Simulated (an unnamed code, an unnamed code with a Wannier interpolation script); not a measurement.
# CaSnO3 (R-3): what limits a Wannier interpolation of GW, part 2 of 2

Aim: vary the Wannier model and the GW settings for CaSnO3 (R-3) and see what the interpolated bands lose.

unnamed code; maximally localised Wannier functions, LDA, plane waves, PAW. Known limits of the many-body steps: not at the basis limit; no spin-orbit coupling; coarse k mesh.

So far. Step 3 (Wannier model on 4×4×4): Near the gap the model misses directly solved bands by 3.9 meV r.m.s. and by 54 meV at most in the window tested. This tests the starting bands, not the corrections carried with them.

## Step 5: G0W0: 4×4×4 mesh, 554 empty bands, screening to 150 eV

G0W0 replaces the xc potential by the self-energy, built once from these orbitals. Only a window of levels is corrected, while the sums run over the empty bands that the input names.

This step: G0W0 on LDA, plane waves, PAW.

The input, input.yaml:

```yaml
crystal:
  lattice:
    - [2.7435189152, 1.5839713842, 5.0955018022]
    - [-2.7435189152, 1.5839713842, 5.0955018022]
    - [0.0, -3.1679427685, 5.0955018022]
  atoms:
    - { symbol: Ca, position: [0.6382321708, 0.6382321708, 0.6382321708] }
    - { symbol: Ca, position: [0.3617678292, 0.3617678292, 0.3617678292] }
    - { symbol: Sn, position: [0.8458427573, 0.8458427573, 0.8458427573] }
    - { symbol: Sn, position: [0.1541572427, 0.1541572427, 0.1541572427] }
    - { symbol: O, position: [0.7909799482, 0.0357120763, 0.4445646786] }
    - { symbol: O, position: [0.0357120763, 0.4445646786, 0.7909799482] }
    - { symbol: O, position: [0.4445646786, 0.7909799482, 0.0357120763] }
    - { symbol: O, position: [0.2090200518, 0.9642879237, 0.5554353214] }
    - { symbol: O, position: [0.9642879237, 0.5554353214, 0.2090200518] }
    - { symbol: O, position: [0.5554353214, 0.2090200518, 0.9642879237] }
kpoints:
  mp_grid: { grid: [4, 4, 4] }
hamiltonian:
  xc: lda
scf:
  occupations: { method: fixed }
gw:
  n_empty_bands: 554
  ecut_chi: 150.0
  qp_bands: [v18, c2]
  screening: { model: contour_deformation }
```

On the command line:

```console
$ dft run input.yaml --threads 3 --pin off --max-ram 92160MiB --backend cuda --events-out ev --progress --plain --runs-dir out --devices 1 --max-vram 13GiB
```

Numbers of over 12 decimals in the logs are rounded to 6 here.

What it wrote:

```text
GPUs: using 1 of 1 available (devices: 1).
[...]
GPU FFT provider: cuFFT
GPU libraries: cuBLAS 13.8.2, cuFFT 12.4.0, cuSOLVER 12.3.4
Crystal: 10 atoms, lattice volume = 132.860 Å³
Basis set: ecut = 420 eV, 2579 PW (Γ)
Bands: 52, of which v1, the nominal top of the filled ones, is band 42 counted from 1 (41 counted from 0)
Symmetry: 6 space group operations
[...]
k-points: 14 of 64
[...]
0    32      6.2223   -24.5954     4.7697   -18.8542  0.7463     5.2337     5.2509  root
[...]
13    41      7.1475   -26.2033     4.3742   -21.0706  0.7538     6.3809     6.3890  root
    13    42      7.1475   -26.2033     4.3742   -21.0706  0.7538     6.3809     6.3890  root
    13    43     11.6859   -14.4941    -3.6937   -19.4878  0.8013    13.0002    12.9858  root
    13    44     13.2761   -12.7215    -4.4632   -18.6985  0.8017    14.8159    14.7898  root
[key lines of the parts left out:]
SCF converged after 7 iterations
Free energy (F): -18644.301297 eV
Fermi energy:    7.228603 eV
```

It took 5.8 min on 1 × NVIDIA H100 80GB HBM3 (shared by 6 runs) with 3 threads of AMD EPYC 7R13 (Zen 3), shared host; peak memory 1.9 GiB.

The G0W0 gap on the mesh is 4.904 eV.

## Step 6: G0W0: 2×2×2 mesh, 554 empty bands, screening to 150 eV

Edit input.yaml of step 5 so:

```diff
@@ -17,3 +17,3 @@
 kpoints:
-  mp_grid: { grid: [4, 4, 4] }
+  mp_grid: { grid: [2, 2, 2] }
 hamiltonian:
```

What it wrote:

```text
GPUs: using 1 of 1 available (devices: 1).
[...]
concurrent solve slots: 2 of 3 are kept, ahead of what memory takes: no pass of the eigensolver takes more rounds on 2
[...]
GPU FFT provider: cuFFT
GPU libraries: cuBLAS 13.8.2, cuFFT 12.4.0, cuSOLVER 12.3.4
Crystal: 10 atoms, lattice volume = 132.860 Å³
Basis set: ecut = 420 eV, 2579 PW (Γ)
[...]
0    32      6.2240   -24.6320     4.8229   -18.8533  0.7423     5.2498     5.2682  root
[...]
3    41      7.1495   -26.3010     4.4780   -21.0705  0.7484     6.3878     6.3970  root
     3    42      7.1495   -26.3010     4.4780   -21.0705  0.7484     6.3878     6.3970  root
     3    43     11.6863   -14.3524    -3.8480   -19.4872  0.7940    12.9926    12.9730  root
     3    44     13.2773   -12.6429    -4.5752   -18.6983  0.7945    14.7888    14.7574  root
[key lines of the parts left out:]
SCF converged after 7 iterations
Free energy (F): -18644.284217 eV
Fermi energy:    7.149506 eV
```

It took 25 s on 1 × NVIDIA H100 80GB HBM3 (shared by 6 runs) with 3 threads; peak memory 1.4 GiB.

The G0W0 gap on the mesh is 4.970 eV.

## Step 7: G0W0: 4×4×4 mesh, 257 empty bands, screening to 90 eV, plasmon pole

Edit input.yaml of step 6 so:

```diff
@@ -17,3 +17,3 @@
 kpoints:
-  mp_grid: { grid: [2, 2, 2] }
+  mp_grid: { grid: [4, 4, 4] }
 hamiltonian:
@@ -23,5 +23,5 @@
 gw:
-  n_empty_bands: 554
-  ecut_chi: 150.0
+  n_empty_bands: 257
+  ecut_chi: 90
   qp_bands: [v18, c2]
-  screening: { model: contour_deformation }
+  screening: { model: godby_needs }
```

What it wrote:

```text
GPUs: using 1 of 1 available (devices: 1).
[...]
GPU FFT provider: cuFFT
GPU libraries: cuBLAS 13.8.2, cuFFT 12.4.0, cuSOLVER 12.3.4
Crystal: 10 atoms, lattice volume = 132.860 Å³
Basis set: ecut = 420 eV, 2579 PW (Γ)
Bands: 52, of which v1, the nominal top of the filled ones, is band 42 counted from 1 (41 counted from 0)
Symmetry: 6 space group operations
[...]
k-points: 14 of 64
[...]
0    32      6.2223   -24.5954     4.9348   -18.8542  0.7898     5.4120     5.4159  root
[...]
13    41      7.1475   -26.2033     4.6428   -21.0706  0.7889     6.6563     6.6576  root
    13    42      7.1475   -26.2033     4.6428   -21.0706  0.7889     6.6563     6.6576  root
    13    43     11.6859   -14.4941    -3.3496   -19.4878  0.8248    13.3388    13.3300  root
    13    44     13.2761   -12.7215    -4.0738   -18.6985  0.8276    15.1922    15.1792  root
[key lines of the parts left out:]
SCF converged after 7 iterations
Free energy (F): -18644.301297 eV
Fermi energy:    7.228603 eV
```

It took 2.5 min on 1 × NVIDIA H100 80GB HBM3 (shared by 6 runs) with 3 threads; peak memory 2 GiB; 6 min of CPU time.

The G0W0 gap on the mesh is 4.841 eV.

## Step 8: Interpolated results

Times are wall times on 1 × NVIDIA H100 80GB HBM3 (shared by 6 runs) with 3 threads of AMD EPYC 7R13 (Zen 3), shared host, good to a factor of about two.

```csv
GW mesh,empty bands,cutoff (eV),frequency,gap on mesh (eV),gap over zone (eV),direct gap (eV),valence width (eV),GW time
4×4×4,554,150,contour deformation,4.904,4.874,5.163,6.579,5.8 min
2×2×2,554,150,contour deformation,4.970,4.836,5.168,6.575,25 s
4×4×4,257,90,plasmon pole,4.841,4.809,5.106,6.902,2.5 min
```

## Step 9: Outcome

| Quantity | Value |
| --- | --- |
| 4×4×4 mesh, 554 empty bands, screening to 150 eV | 4.87 eV |
| 2×2×2 mesh, 554 empty bands, screening to 150 eV | 4.84 eV |
| 4×4×4 mesh, 257 empty bands, screening to 90 eV, plasmon pole | 4.81 eV |

The largest change, −0.07 eV in the gap over the zone, comes with 4×4×4 mesh, 257 empty bands, screening to 90 eV, plasmon pole. The first run is a reference, not a converged one, and where a row moves several settings no single cause can be named. Rows on another GW mesh add that mesh's corrections to the bands of the one model. Coarser Wannier mesh (4×4×4): the miss near the gap goes from under 1 (the model on 8×8×8) to 4 meV and the total spread from 47.5 to 42.3 Å². Nothing frozen (4×4×4): the miss near the gap goes from 4 (the model on 4×4×4) to 238 meV and the total spread from 42.3 to 35.4 Å². With 2×2×2 mesh, 554 empty bands, screening to 150 eV the gap over the zone moves by −0.04 eV and that on the mesh by +0.07 eV. With 4×4×4 mesh, 257 empty bands, screening to 90 eV, plasmon pole the gap over the zone moves by −0.07 eV and that on the mesh by −0.06 eV. Gaps over the zone and on the mesh differ where an edge lies off the mesh, or where a GW run starts from another density: the starting gap over the zone is 3.073 eV, on the GW meshes it is 3.102 eV and 3.182 eV. The many-body steps are scalar-relativistic: spin-orbit coupling is not in them.

[Paths, hosts, dates, memory and timing lines, banners, echoed tables and standing remarks are left out of the program output.]

[Logs are printed without paths, hosts, clocks, repeated set-up lines and the standing remarks that a program may print on its own settings, such as how far it seeks lower states.]

[Runs of the session that timed out or met a known fault of the program may be left out.]

[Hosts, paths, dates, database ids (printed as entryN), source tags and the programs' standing remarks are cut or masked in the printed files.]
